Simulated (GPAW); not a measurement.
# Te: what the settings do to the optical spectrum, part 2 of 2

How far do the settings move the optical read-outs of Te? The cell comes from an older database entry, whose edges can differ from later determinations, mostly by under a per cent.

GPAW 26.7.0; DFT, PBE, plane-wave PAW (GPAW data sets), scalar-relativistic, RPA, optical limit.

So far, electronic dielectric constant ε∞, mean over x, y and z (by symmetry where fewer were run): step 4 (dielectric function, RPA) 43.1.

The database entry behind the starting cell differs from later determinations by our own check (inner coordinate of an old entry), so it need not match the best structure at ambient conditions.

### Step 6. Fewer bands (continued)

The runs together. The Im ε by photon energy; read off at these points:

```
photon energy (eV)  base run  fewer bands
              0.00         0            0
              0.50      14.9         14.8
              1.00      18.6         18.4
              1.50      41.9         41.5
              1.66      51.9         51.6
              2.00      33.8         33.7
              2.50      17.0         17.0
              3.00      7.75         7.76
              3.50      4.73         4.73
              4.00      2.95         2.93
              4.50      2.70         2.67
              5.00      2.20         2.17
              5.50      2.01         1.98
              6.00      2.24         2.19
              6.50      2.94         2.85
              7.00      4.28         4.14
              7.50      4.58         4.43
              8.00      4.33         4.21
              8.50      3.98         4.05
              9.00      2.95         3.08
              9.50      2.53         2.67
             10.00      2.01         2.12
             10.50      1.64         1.76
             11.00      1.34            -
             11.50      1.20            -
             12.00      1.01            -
             12.50     0.882            -
             13.00     0.780            -
             13.50     0.697            -
             14.00     0.703            -
             14.50     0.713            -
             15.00     0.870            -
             15.50     0.826            -
             16.00     0.737            -
             16.50     0.672            -
             17.00     0.571            -
             17.50     0.490            -
             18.00     0.441            -
             18.50     0.376            -
             19.00     0.322            -
             19.50     0.313            -
```

ε∞ along x goes from 37.0 to 36.7, at about the same cost with the bands' step included (this step alone took 56 s, against 2 min). The two runs hold different numbers of directions, so their times don't compare closely.

### Step 7. Local-field cutoff, 100 eV

Local fields come from the short-wavelength part of the response; the cutoff sets how many plane waves describe it.

File df.py:

```python
from gpaw.response.df import DielectricFunction

df = DielectricFunction('full.gpw', frequencies={'type': 'nonlinear', 'domega0': 0.03, 'omega2': 8},
                        ecut=100,
                        eta=0.15,
                        nbands=57,
                        txt='df.txt')
for direction in ['z']:
    df.get_dielectric_function(xc='RPA', direction=direction, filename=f'df_{direction}.csv')
```

On the command line:

```bash
$ OMP_NUM_THREADS=1 python df.py
```

Numbers of over 12 decimals in the logs are rounded to 6 here.

The program printed:

```text
Using integrator: PointIntegrator
NonLinearFrequencyDescriptor(from 0.000 to 43.235 eV, 446 points)
Nonperiodic BCs:  [False False False]
Using integrator: PointIntegrator
NonLinearFrequencyDescriptor(from 0.000 to 43.235 eV, 446 points)
Nonperiodic BCs:  [False False False]

Calculating chi0 body with:
    Ground state adapter containing:
    Number of spins: 1
    Number of kpoints: 1008
    Number of irreducible kpoints: 277
    Number of completely occupied states: 9
    Number of partially occupied states: 9

    Linear response parametrization:
    q_c: [0.0, 0.0, 0.0]
[...]
Calculating chi0 optical extensions with:
    Ground state adapter containing:
    Number of spins: 1
    Number of kpoints: 1008
    Number of irreducible kpoints: 277
    Number of completely occupied states: 9
    Number of partially occupied states: 9

    Linear response parametrization:
    Number of frequency points: 446
    Planewave cutoff: 100.0
    Number of bands: 57
    Number of planewaves: 237
    Broadening (eta): 0.15
Integrating chi0 head and wings.

Symmetries of q_c:
    Direct symmetries (Uq -> q): 2
    Indirect symmetries (TUq -> q): 2
In total 4 allowed symmetries.

277 groups of equivalent kpoints. 72.519841% reduction.

Integral kind: spectral function wings
```

Run time: 2.2 min. Hardware: 1 thread of Arm Neoverse V1, shared host; peak memory 1.4 GiB.

Numbers from this step:

| Item | Value |
| --- | --- |
| electronic dielectric constant ε∞ along z | 55.28 |

The runs together. The Im ε by photon energy; read off at these points:

```
photon energy (eV)  base run  local-field cutoff, 100 eV
               0.0         0                           0
               0.5      12.4                        12.4
               1.0      57.0                        57.0
               1.5      70.5                        70.4
               2.0      41.7                        41.7
               2.5      20.0                        20.0
               3.0      9.13                        9.13
               3.5      6.19                        6.20
               4.0      4.43                        4.43
               4.5      3.82                        3.82
               5.0      3.43                        3.43
               5.5      3.27                        3.27
               6.0      3.06                        3.06
               6.5      3.27                        3.27
               7.0      3.29                        3.29
               7.5      2.31                        2.31
               8.0      2.47                        2.47
               8.5      2.29                        2.29
               9.0      1.88                        1.88
               9.5      1.56                        1.56
              10.0      1.35                        1.35
              10.5      1.07                        1.07
              11.0     0.972                       0.971
              11.5     0.909                       0.909
              12.0     0.748                       0.748
              12.5     0.623                       0.623
              13.0     0.557                       0.556
              13.5     0.518                       0.518
              14.0     0.530                       0.530
              14.5     0.521                       0.521
              15.0     0.639                       0.639
              15.5     0.785                       0.785
              16.0     0.675                       0.675
              16.5     0.601                       0.601
              17.0     0.473                       0.473
              17.5     0.418                       0.418
              18.0     0.357                       0.357
              18.5     0.309                       0.309
              19.0     0.271                       0.271
              19.5     0.256                       0.256
```

ε∞ along z stays at 55.3, at about the same cost with the bands' step included (this step alone took 2.2 min, against 2 min). The two runs hold different numbers of directions, so their times don't compare closely.

### Step 8. What came out

| Property | Result |
| --- | --- |
| electronic dielectric constant ε∞, mean over x, y and z (by symmetry where fewer were run) (RPA) | 43.1 |

In words: ε∞ changes by under 1 % in “fewer bands, E ∥ x” and “local-field cutoff, 100 eV, E ∥ z”. On the mesh the gap is 0.50 eV and the least direct gap 0.50 eV. Excitons and phonon-assisted transitions are missing; PBE gaps are as a rule too small, which pulls the onset down and ε∞ up. Spin-orbit coupling is left out although heavy atoms are present. The gap is small and seen on the mesh alone; bands may touch between the points, and no carriers' term was added. In the base run the sum runs over mesh points 0.15 Å⁻¹ apart with no interpolation, so peaks are partly noise of the mesh; over so small a direct gap single mesh points weigh heavily, so ε∞, n and their changes from run to run can be far off.

[Machine, clock and banner lines and Python warnings are left out of the logs.]

[Logs are printed without paths, hosts, clocks, repeated set-up lines and the standing remarks that a program may print on its own settings, such as how far it seeks lower states.]

[Hosts, paths, dates, database ids (printed as entryN), source tags and the programs' standing remarks are cut or masked in the printed files.]
